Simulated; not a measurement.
**ZnH2S2 (model structure): what the settings do to the optical spectrum**

Settings are changed, step by step, from a base run on ZnH2S2 (model structure). The structure is a model built here, which may or may not match a known phase.

Program: an electronic-structure code. Level of theory: DFT, PBE, plane-wave PAW, default files, scalar-relativistic, independent-particle optical response without local fields. Results are calculated unless marked as measured.

### 1. The structure

The cell holds 5 atoms: 1 Zn, 2 S and 2 H. Its edges and angles: a = 3.959 Å, b = 3.959 Å, c = 33.698 Å, α = 90.0°, β = 90.0°, γ = 120.0°. All O replaced by S in a single layer of ZnH2O2. Vacuum lies along c. The height across the vacuum is the one that the program set for its solve, not the one typed.

### 2. Relaxation

Spectra hang on bond lengths, so the cell is first brought to its minimum.

This step: DFT, PBE, plane-wave PAW, default files, scalar-relativistic, relaxation.

Contents of input.yaml:

```yaml
crystal:
  lattice:
    - [3.95894339, 0.0, 0.0]
    - [-1.97947169, 3.42854555, 0.0]
    - [0.0, 0.0, 20.0492705]
  atoms:
    - { symbol: Zn, position: [0.33333333, 0.66666667, 0.5] }
    - { symbol: S, position: [0.0, 0.0, 0.56391922] }
    - { symbol: S, position: [0.66666667, 0.33333333, 0.43608078] }
    - { symbol: H, position: [0.0, 0.0, 0.62341655] }
    - { symbol: H, position: [0.66666667, 0.33333333, 0.37658345] }
  periodic: [true, true, false]
kpoints:
  mp_grid: { grid: [8, 8, 1] }
scf:
  occupations: { method: fermi_dirac, width: 0.05 }
hamiltonian:
  xc: pbe
  pseudopotentials: { kind: paw }
output:
  forces: true
  stress: true
relax:
  f_tol: 0.02
  max_steps: 50
  cell: {}
```

Launch:

```console
$ dft run input.yaml --threads 4 --pin off --max-ram 8192MiB --backend cpu --events-out ev --progress --plain --runs-dir out
```

Numbers of over 12 decimals in the logs are rounded to 6 here.

The log of the run:

```text
[...]
cell:  # Å, volume = 443.8277 Å³
    - [3.899798, -2.8436240413761324e-9, 0]
    - [-1.949899, 3.377324, 0]
    - [0, 0, 33.697647]
  atoms:
    - { symbol: Zn, position: [0.333333, 0.666667, 0.297488] }
    - { symbol: S, position: [-1.6283270905137166e-17, -4.625929262378313e-17, 0.333027] }
    - { symbol: S, position: [0.666667, 0.333333, 0.261949] }
    - { symbol: H, position: [-1.6283270905137162e-17, -4.625929262378313e-17, 0.373233] }
    - { symbol: H, position: [0.666667, 0.333333, 0.221743] }
[key lines of the parts left out:]
SCF converged after 7 iterations
Free energy (F): -5156.142548 eV
Fermi energy:    -3.189213 eV
P = ½ c Tr σ = -0.0162 N/m
```

It took 7.8 s on 4 threads of AMD EPYC 7R43, shared host; peak memory 0.79 GiB.

With the open boundary the program solves in a cell lengthened to 33.7 Å along the normal; volumes below are of that cell.

The steps of the relaxation:

| step | energy less that of the first step (eV) | largest force component (eV/Å) | volume (Å³) |
| --- | --- | --- | --- |
| 1 | 0.0000 | 6.6973 | 457.39 |
| 2 | -0.6503 | 2.4320 | 460.02 |
| 3 | -0.9076 | 0.7236 | 446.73 |
| 4 | -0.9232 | 0.1812 | 444.68 |
| 5 | -0.9244 | 0.0032 | 443.83 |
| 6* | -0.9231 | 0.0024 | 443.83 |

Relaxation steps marked * repeat the geometry before them on a plane-wave basis chosen anew for their cell, so energy and pressure can jump there.

Forces are held to the 12 operations that the run works with; a distortion that breaks them can't arise in this run.

| cell as run | before | after | change |
| --- | --- | --- | --- |
| a (Å) | 3.959 | 3.900 | -1.5 % |
| b (Å) | 3.959 | 3.900 | -1.5 % |

The atoms that moved most (Å, along periodic axes as changes of fractional coordinates times the final cell, across vacuum about the mean position):

| atom | dx | dy | dz | length |
| --- | --- | --- | --- | --- |
| S2 | 0.000 | 0.000 | -0.084 | 0.084 |
| S3 | 0.000 | 0.000 | 0.084 | 0.084 |
| H4 | 0.000 | 0.000 | 0.078 | 0.078 |
| H5 | 0.000 | 0.000 | -0.078 | 0.078 |

Final coordinates:

```xyz
5
Lattice="3.8998 0.0000 0.0000 -1.9499 3.3773 0.0000 0.0000 0.0000 33.6976" Properties=species:S:1:pos:R:3
Zn    0.0000    2.2515   10.0246
S     0.0000    0.0000   11.2222
S     1.9499    1.1258    8.8271
H     0.0000    0.0000   12.5771
H     1.9499    1.1258    7.4722
```

The relaxation ends with a largest force component of 0.0024 eV/Å.

### 3. Spectrum

The spectrum is a sum over vertical transitions between filled and empty bands at the fixed density, so many empty bands are needed.

This step: DFT, PBE, plane-wave PAW, default files, scalar-relativistic, independent-particle optical response without local fields.

Contents of input.yaml:

```yaml
crystal:
  lattice:
    - [3.8997978137, -2.8e-09, 0.0]
    - [-1.9498989044, 3.3773239777, 0.0]
    - [0.0, 0.0, 20.1]
  atoms:
    - { symbol: Zn, position: [0.3333333333, 0.6666666667, 0.5] }
    - { symbol: S, position: [0.0, 0.0, 0.5595810355] }
    - { symbol: S, position: [0.6666666667, 0.3333333333, 0.4404189645] }
    - { symbol: H, position: [0.0, 0.0, 0.6269864253] }
    - { symbol: H, position: [0.6666666667, 0.3333333333, 0.3730135747] }
kpoints:
  mp_grid: { grid: [8, 8, 1] }
scf:
  occupations: { method: fixed }
hamiltonian:
  xc: pbe
  pseudopotentials: { kind: paw }
output:
  optics:
    e_range: [0, 20]
    de: 0.05
    sigma: 0.05
    nscf_kmesh: { grid: [12, 12, 1] }
    bands: { spectra_wanted_up_to: 20 }
```

The log of the run:

```text
[...]
Crystal: 5 atoms, lattice volume = 264.735 Å³
Basis set: ecut = 420 eV, 5227 PW (Γ)
Bands: 18, of which v1, the nominal top of the filled ones, is band 13 counted from 1 (12 counted from 0)
[...]
k-points: 10 of 64
[...]
SCF 1 converged in 10 iterations: F = -5156.142775 eV  dr2 = 5.91e-13
[...]
SCF converged after 10 iterations
Free energy (F): -5156.142775 eV
[...]
Fermi energy:    -2.170472 eV
[...]
(head of the table of spectra)
# eps_inf(xx yy zz) = 2.274386 2.274386 2.132508
# eps_inf_bands = all
# eps_inf_summed_bands(xx yy zz) = 2.261331 2.261331 2.120557
# eps_inf_completed(xx yy zz) = 2.274386 2.274386 2.132508
# k_sum = mesh_cells
# eps2_relative_error = 0.0005
# eps_inf_relative_error = 0.0041
# f_sum_n_eff(xx yy zz) = 14.988555 14.988555 15.450808 of n_electrons = 26.000000
# f_sum_n_eff_momentum_only(xx yy zz) = 17.941266 17.941266 18.427178
# n_bands = 96
# n_bands_set_by = photon_energy
# valid_up_to_ev = 26.336962
# evaluated_top_ev = 41.750000
# all_electron_strengths = true
# band_completion = completed
# lanczos_steps = 6
# wanted_up_to_ev = 20.000000
# change_inside_cells = 0.0003 (estimated)
```

Run time: 18 s. Hardware: 4 threads; peak memory 1.4 GiB; 68 s of CPU time.

This step gave:

- static polarisability along x: 2.038 Å
- onset (0.5 % absorbance, or the direct gap if higher): 2.866 eV
- strongest absorbance peak: 5.300 eV
- peak absorbance: 26.55 %
- least direct gap on the mesh: 2.866 eV
- bands summed: 96
- spectra valid up to: 26.34 eV
- program's estimate of the k-sum error in Im epsilon: 0.05 %
- electrons in the f-sum: 14.99

The absorbance of the free sheet, E ∥ x or y has structure finer than the step of the table below, so its rows give means over 0.5 eV, whole bins alone (the curve runs from 0 to 20 eV). Peaks (eV: height): 5.30: 26.6, 6.60: 16.3, 10.80: 9.33, 13.50: 9.86.

The absorbance of the free sheet, E ∥ x or y by photon energy; means over each step:

| photon energy (eV) | absorbance of the free sheet, E ∥ x or y (%) |
| --- | --- |
| 2.5 | 6.3e-5 |
| 3.0 | 1.48 |
| 3.5 | 2.06 |
| 4.0 | 3.62 |
| 4.5 | 6.17 |
| 5.0 | 9.42 |
| 5.5 | 13.7 |
| 6.0 | 7.15 |
| 6.5 | 11.4 |
| 7.0 | 11.9 |
| 7.5 | 8.93 |
| 8.0 | 10.3 |
| 8.5 | 9.70 |
| 9.0 | 8.37 |
| 9.5 | 8.79 |
| 10.0 | 8.99 |
| 10.5 | 7.15 |
| 11.0 | 6.74 |
| 11.5 | 5.40 |
| 12.0 | 6.27 |
| 12.5 | 6.72 |
| 13.0 | 6.95 |
| 13.5 | 7.40 |
| 14.0 | 4.23 |
| 14.5 | 3.21 |
| 15.0 | 3.21 |
| 15.5 | 3.21 |
| 16.0 | 2.85 |
| 16.5 | 3.47 |
| 17.0 | 3.33 |
| 17.5 | 2.56 |
| 18.0 | 2.41 |
| 18.5 | 2.37 |
| 19.0 | 2.05 |
| 19.5 | 2.20 |

### 4. Sum at the mesh points, 11×11×1

How good is the plain sum over mesh points?

Edit input.yaml of step 3 so:

```diff
@@ -23,3 +23,4 @@
     sigma: 0.05
-    nscf_kmesh: { grid: [12, 12, 1] }
+    nscf_kmesh: { grid: [11, 11, 1] }
+    kdotp_interpolation: "off"
     bands: { spectra_wanted_up_to: 20 }
```

The log of the run:

```text
[...]
Crystal: 5 atoms, lattice volume = 264.735 Å³
Basis set: ecut = 420 eV, 5227 PW (Γ)
Bands: 18, of which v1, the nominal top of the filled ones, is band 13 counted from 1 (12 counted from 0)
[...]
k-points: 10 of 64
[...]
SCF 1 converged in 10 iterations: F = -5156.142775 eV  dr2 = 5.91e-13
[...]
SCF converged after 10 iterations
Free energy (F): -5156.142775 eV
[...]
Fermi energy:    -2.170472 eV
[...]
(head of the table of spectra)
# eps_inf(xx yy zz) = 2.274841 2.274841 2.132512
# eps_inf_bands = all
# eps_inf_summed_bands(xx yy zz) = 2.261779 2.261779 2.120558
# eps_inf_completed(xx yy zz) = 2.274841 2.274841 2.132512
# k_sum = mesh_points (output.optics.kdotp_interpolation: off)
# eps_inf_relative_error = 0.0007
# f_sum_n_eff(xx yy zz) = 14.990464 14.990464 15.452359 of n_electrons = 26.000000
# f_sum_n_eff_momentum_only(xx yy zz) = 17.943547 17.943547 18.428354
# n_bands = 96
# n_bands_set_by = photon_energy
# valid_up_to_ev = 26.338285
# evaluated_top_ev = 41.400000
# all_electron_strengths = true
# band_completion = completed
# lanczos_steps = 6
# wanted_up_to_ev = 20.000000
```

The job ended after 7.4 s (4 threads; peak memory 0.74 GiB).

Read-outs, printed or worked out from the files:

- static polarisability along x: 2.039 Å

The sum runs over mesh points 0.17 Å⁻¹ apart with no interpolation, so peaks are partly noise of the mesh and static values carry its error.

The absorbance of the free sheet has structure finer than the step of the table below, so its rows give means over 0.5 eV, whole bins alone (the curve runs from 0 to 20 eV). Peaks (eV: height): base run 5.30: 26.6, 6.60: 16.3, 10.80: 9.33, 13.50: 9.86; sum at the mesh points, 11×11×1 4.90: 16.8, 5.30: 31.9, 5.95: 12.8, 6.60: 18.2, 7.00: 21.2, 8.15: 19.5, 13.45: 12.6.

The runs together. Table of absorbance of the free sheet by photon energy; means over each step:

| photon energy (eV) | base run (%) | sum at the mesh points, 11×11×1 (%) |
| --- | --- | --- |
| 2.5 | 6.3e-5 | 0 |
| 3.0 | 1.48 | 1.42 |
| 3.5 | 2.06 | 2.16 |
| 4.0 | 3.62 | 3.57 |
| 4.5 | 6.17 | 5.30 |
| 5.0 | 9.42 | 8.69 |
| 5.5 | 13.7 | 13.5 |
| 6.0 | 7.15 | 7.89 |
| 6.5 | 11.4 | 11.1 |
| 7.0 | 11.9 | 12.6 |
| 7.5 | 8.93 | 7.43 |
| 8.0 | 10.3 | 10.9 |
| 8.5 | 9.70 | 9.40 |
| 9.0 | 8.37 | 8.00 |
| 9.5 | 8.79 | 8.57 |
| 10.0 | 8.99 | 8.67 |
| 10.5 | 7.15 | 8.03 |
| 11.0 | 6.74 | 6.48 |
| 11.5 | 5.40 | 5.00 |
| 12.0 | 6.27 | 6.30 |
| 12.5 | 6.72 | 6.88 |
| 13.0 | 6.95 | 6.67 |
| 13.5 | 7.40 | 7.41 |
| 14.0 | 4.23 | 4.23 |
| 14.5 | 3.21 | 3.33 |
| 15.0 | 3.21 | 3.31 |
| 15.5 | 3.21 | 3.14 |
| 16.0 | 2.85 | 2.90 |
| 16.5 | 3.47 | 3.44 |
| 17.0 | 3.33 | 3.34 |
| 17.5 | 2.56 | 2.58 |
| 18.0 | 2.41 | 2.25 |
| 18.5 | 2.37 | 2.51 |
| 19.0 | 2.05 | 2.00 |
| 19.5 | 2.20 | 2.23 |

The static polarisability stays at 2.04 Å and the least direct gap stays at 2.87 eV, in 42 % of the base run's time.

### 5. Cutoff, 300 eV

The plane-wave cutoff bounds the basis of the wave functions.

Edit input.yaml of step 4 so:

```diff
@@ -18,2 +18,4 @@
   pseudopotentials: { kind: paw }
+basis:
+  ecutwfc: 300
 output:
@@ -23,4 +25,3 @@
     sigma: 0.05
-    nscf_kmesh: { grid: [11, 11, 1] }
-    kdotp_interpolation: "off"
+    nscf_kmesh: { grid: [12, 12, 1] }
     bands: { spectra_wanted_up_to: 20 }
```

The log of the run:

```text
Warning: basis.ecutwfc = 300 eV is below the records' recommended 420 eV, and the density's cutoff is lower with it unless basis.ecutrho_ratio is high enough to keep the records' density cutoff: compare with a run at a higher cutoff
[...]
Crystal: 5 atoms, lattice volume = 264.735 Å³
Basis set: ecut = 300 eV, 3165 PW (Γ)
Bands: 18, of which v1, the nominal top of the filled ones, is band 13 counted from 1 (12 counted from 0)
[...]
k-points: 10 of 64
[...]
SCF 1 converged in 10 iterations: F = -5155.975950 eV  dr2 = 1.51e-12
[...]
SCF converged after 10 iterations
Free energy (F): -5155.975950 eV
[...]
Fermi energy:    -2.175390 eV
[...]
(head of the table of spectra)
# eps_inf(xx yy zz) = 2.268138 2.268138 2.128627
# eps_inf_bands = all
# eps_inf_summed_bands(xx yy zz) = 2.255247 2.255247 2.116838
# eps_inf_completed(xx yy zz) = 2.268138 2.268138 2.128627
# k_sum = mesh_cells
# eps2_relative_error = 0.0005
# eps_inf_relative_error = 0.0041
# f_sum_n_eff(xx yy zz) = 14.973755 14.973755 15.435182 of n_electrons = 26.000000
# f_sum_n_eff_momentum_only(xx yy zz) = 17.922539 17.922539 18.407688
# n_bands = 96
# n_bands_set_by = photon_energy
# valid_up_to_ev = 26.359412
# evaluated_top_ev = 41.800000
# all_electron_strengths = true
# band_completion = completed
# lanczos_steps = 5
# wanted_up_to_ev = 20.000000
# change_inside_cells = 0.0003 (estimated)
```

Wall time 14 s (4 threads); peak memory 1 GiB.

Read-outs, printed or worked out from the files:

| Property | Result |
| --- | --- |
| static polarisability along x | 2.028 Å |
| onset (0.5 % absorbance, or the direct gap if higher) | 2.883 eV |
| strongest absorbance peak | 5.305 eV |
| least direct gap on the mesh | 2.883 eV |
| spectra valid up to | 26.36 eV |
| electrons in the f-sum | 14.97 |

The absorbance of the free sheet has structure finer than the step of the table below, so its rows give means over 0.5 eV, whole bins alone (the curve runs from 0 to 20 eV). Peaks (eV: height): base run 5.30: 26.6, 6.60: 16.3, 10.80: 9.33, 13.50: 9.86; cutoff, 300 eV 5.30: 26.5, 6.65: 15.9, 7.95: 11.5, 10.85: 9.75, 13.50: 10.1.

The runs together. Table of absorbance of the free sheet by photon energy; means over each step:

| photon energy (eV) | base run (%) | cutoff, 300 eV (%) |
| --- | --- | --- |
| 2.5 | 6.3e-5 | 0 |
| 3.0 | 1.48 | 1.45 |
| 3.5 | 2.06 | 2.06 |
| 4.0 | 3.62 | 3.49 |
| 4.5 | 6.17 | 6.14 |
| 5.0 | 9.42 | 9.19 |
| 5.5 | 13.7 | 13.9 |
| 6.0 | 7.15 | 7.19 |
| 6.5 | 11.4 | 11.2 |
| 7.0 | 11.9 | 12.0 |
| 7.5 | 8.93 | 8.95 |
| 8.0 | 10.3 | 10.2 |
| 8.5 | 9.70 | 9.68 |
| 9.0 | 8.37 | 8.40 |
| 9.5 | 8.79 | 8.74 |
| 10.0 | 8.99 | 8.83 |
| 10.5 | 7.15 | 7.21 |
| 11.0 | 6.74 | 6.84 |
| 11.5 | 5.40 | 5.33 |
| 12.0 | 6.27 | 6.32 |
| 12.5 | 6.72 | 6.58 |
| 13.0 | 6.95 | 6.86 |
| 13.5 | 7.40 | 7.49 |
| 14.0 | 4.23 | 4.30 |
| 14.5 | 3.21 | 3.22 |
| 15.0 | 3.21 | 3.17 |
| 15.5 | 3.21 | 3.18 |
| 16.0 | 2.85 | 2.88 |
| 16.5 | 3.47 | 3.39 |
| 17.0 | 3.33 | 3.35 |
| 17.5 | 2.56 | 2.63 |
| 18.0 | 2.41 | 2.40 |
| 18.5 | 2.37 | 2.38 |
| 19.0 | 2.05 | 2.07 |
| 19.5 | 2.20 | 2.21 |

The static polarisability goes from 2.04 to 2.03 Å, the least direct gap goes from 2.87 to 2.88 eV, the onset goes from 2.87 to 2.88 eV and the strongest peak hardly moves (5.300 to 5.305 eV), in 77 % of the base run's time.

### 6. A changed input

In this try the input is made faulty on purpose, to show what that does.

Edit input.yaml of step 5 so:

```diff
@@ -15,2 +15,4 @@
   occupations: { method: fixed }
+  max_iter: 2
+  convergence: { accept_max_iter: true }
 hamiltonian:
@@ -18,4 +20,2 @@
   pseudopotentials: { kind: paw }
-basis:
-  ecutwfc: 300
 output:
```

The log of the run:

```text
Warning: scf.convergence.dr2_threshold = 1e-7 eV is looser than 1e-11 eV, the default for `output.optics` on PAW and all-electron files, and scf.convergence.accept_max_iter lets an SCF close with it unmet: empty levels that such a close leaves unsettled move lines of the spectra; remove scf.convergence.accept_max_iter, and set scf.convergence.dr2_threshold to the tightest value that every SCF of the run reaches
settings of this run that can trade accuracy for cost: scf.convergence.accept_max_iter: true. Do not mix this run's numbers with those of runs without the same settings; the input reference describes each key
Engine: dft, x86_64-unknown-linux-gnu
Pseudopotentials: kind: paw
Pseudopotential: Zn, paw, valence charge 12, recommended cutoff 420 eV (normal), Zn.paw
Pseudopotential: S, paw, valence charge 6, recommended cutoff 420 eV (normal), S.paw
Pseudopotential: H, paw, valence charge 1, recommended cutoff 420 eV (normal), H.paw
Functional definition: PBE
  parameter kappa = 0.804
  parameter beta = 0.066725
  exchange = pbe_x(kappa = kappa, mu = beta*pi^2/3)
  correlation = pbe_c(beta = beta)
Crystal: 5 atoms, lattice volume = 264.735 Å³
Basis set: ecut = 420 eV, 5227 PW (Γ)
Bands: 18, of which v1, the nominal top of the filled ones, is band 13 counted from 1 (12 counted from 0)
Symmetry: 12 space group operations
Space group: P-3m1 (ITA 164), of the structure as read, at distance tolerance 6.4e-5 Å
k-points: 10 of 64
Non-local potential: Zn, projectors of the file, l = 0: 2, l = 1: 2, l = 2: 3, l = 3: 1
Non-local potential: S, projectors of the file, l = 0: 2, l = 1: 2, l = 2: 2
Non-local potential: H, projectors of the file, l = 0: 2, l = 1: 1
PAW form: soft (Blöchl's): semilocal exchange-correlation on the pseudo side does not see the compensation charge
PAW one-centre angular grid: Zn, 590 points (default); XC on 64 Gauss nodes
PAW one-centre angular grid: S, 110 points (default); XC on 64 Gauss nodes
PAW one-centre angular grid: H, 110 points (default); XC on 64 Gauss nodes
Initial density: superposition of atomic densities (neutral atoms: chi_scale 0, normalization atom), corrected by the library's trained network
Initial wavefunctions: pseudopotential atomic-orbital guess
Functional: x = pbe(κ = 0.804, μ = 0.219515), c = pbe(β = 0.066725)
SCF iter   1: F=—  HF=-5156.144781 eV  |F-HF|=—  |Δ(HF+E_count)|=         —  Δρ=1.27e-3  dr2=1.49e-2  ethr=1.77e-3  ⟨swp⟩=9.2  Hψ=2334  notcnv=0
preconditioner: auto → none  [insulator: Δε(μ)=2.594 eV  Ē_g=10.470 eV  n_scr=10 (ndim 8)  ℏωp=11.6 eV  f_vac=0.676  ε∞_Penn≈2.2]
SCF iter   2: F=-5156.142438 eV  HF=-5156.142334 eV  |F-HF|=1.04e-4  |Δ(HF+E_count)|=   2.45e-3  Δρ=6.24e-4  dr2=2.89e-3  ethr=5.74e-5  ⟨swp⟩=5.9  Hψ=1183  notcnv=0
stopped at the declared iteration budget: scf.max_iter = 2 spent with dr2 = 2.9e-3 eV against the standard gate 1.0e-7 eV (scf.convergence.accept_max_iter; the run is reported unconverged — every observable carries the unconverged density's error)
SCF 1 stopped at its iteration budget after 2 iterations (unconverged): F = -5156.142438 eV  dr2 = 2.89e-3
  greatest PAW one-centre occupation: 0.989 electrons in one spin orbital (limit 2), on the Zn atom at site 0 (counted from 0), in its partial waves of l = 2
NSCF: frozen V_eff on 19 k-points
NSCF: frozen V_eff on 1 k-points
[...]
output.optics: what the bands over the 96 summed would add to eps1, eps2 and the energy-loss function is held between a lower and an upper bound (6 Lanczos steps). eps1, eps2 and their loss function (loss_summed_bands) are given on every row as the summed bands alone make them. Along an axis, on a row where the two bounds hold the loss function to about 1 % of the greater of itself and 0.5 % of |1/eps|, its cell (loss_completed) is given, with the completed eps1 and eps2 that it is formed of (a cell that is left empty reads nan in the table and null in the record). The two bounds hold it so along every axis on all 401 rows up to 20.000 eV. [rest of the remark cut]
SCF stopped at the declared iteration budget after 2 iterations (unconverged)
Free energy (F): -5156.142438 eV
Harris-Foulkes:  -5156.142334 eV  (|F-HF|=1.04e-4)
Internal energy: -5156.142438 eV  (E = F + TS)
E sigma→0 (E₀):  -5156.142438 eV
Fermi energy:    -2.318681 eV
--- Per-component energies (eV) ---
  E_band       = -202.627920
  E_kinetic    = 370.134603
  E_local      = -12204.373672  (includes V_loc(G=0)·N_el)
  E_nonlocal   = 677.602326
  E_hartree    = 5809.868671
  E_xc         = -347.317781
  E_vxc        = -247.299692  (∫ρ·V_xc dr)
  E_paw        = -3033.047356  (= ΣΔE_a)
  E_vpaw       = -414.302917  (= ΣTr[D̂ρ^β])
  E_aug_tail   = -0.002748  (compensation charges beyond the density's cutoff)
  E_ewald      = 3570.993518
  E_smearing   = -0.000000  (= −TS)
  E_closure    = -0.000000  (closes the sum)
  Σ components = -5156.142438   (vs F -5156.142438, Δ=0.00e0)
--- Band table (eV; the first three rows and the last of 10) ---
  k-point 0: bands = [... 9 lower, -2.8286, -2.8286, -2.6471, -2.6471, 0.2206, 1.3588, 1.4308, 1.8359, ... 1 higher]
  k-point 1: bands = [... 9 lower, -3.7332, -3.2615, -2.9091, -2.4159, 0.7100, 1.5451, 1.8912, 2.0522, ... 1 higher]
  k-point 2: bands = [... 9 lower, -4.9326, -3.8202, -3.6735, -2.3187, 1.3985, 1.6538, 1.9226, 2.9403, ... 1 higher]
  k-point 9: bands = [... 9 lower, -6.5407, -4.3495, -3.9515, -3.4362, 1.9450, 2.7208, 2.8393, 4.5990, ... 1 higher]
settings of this run that can trade accuracy for cost: scf.convergence.accept_max_iter: true. Do not mix this run's numbers with those of runs without the same settings; the input reference describes each key
```

Elapsed: 19 s, on 4 threads; peak memory 1.3 GiB.

The run stopped without converging, so none of its numbers is a property of the system.

The fault put into the input: a ground state stopped after two or three iterations (scf.convergence = {"accept_max_iter": true}).

The base run's input doesn't have this fault.

(Continued in part 2 of 2.)

[Logs are printed without paths, hosts, clocks, repeated set-up lines and the standing remarks that a program may print on its own settings, such as how far it seeks lower states.]

[Hosts, paths, dates, database ids (printed as entryN), source tags and the programs' standing remarks are cut or masked in the printed files.]
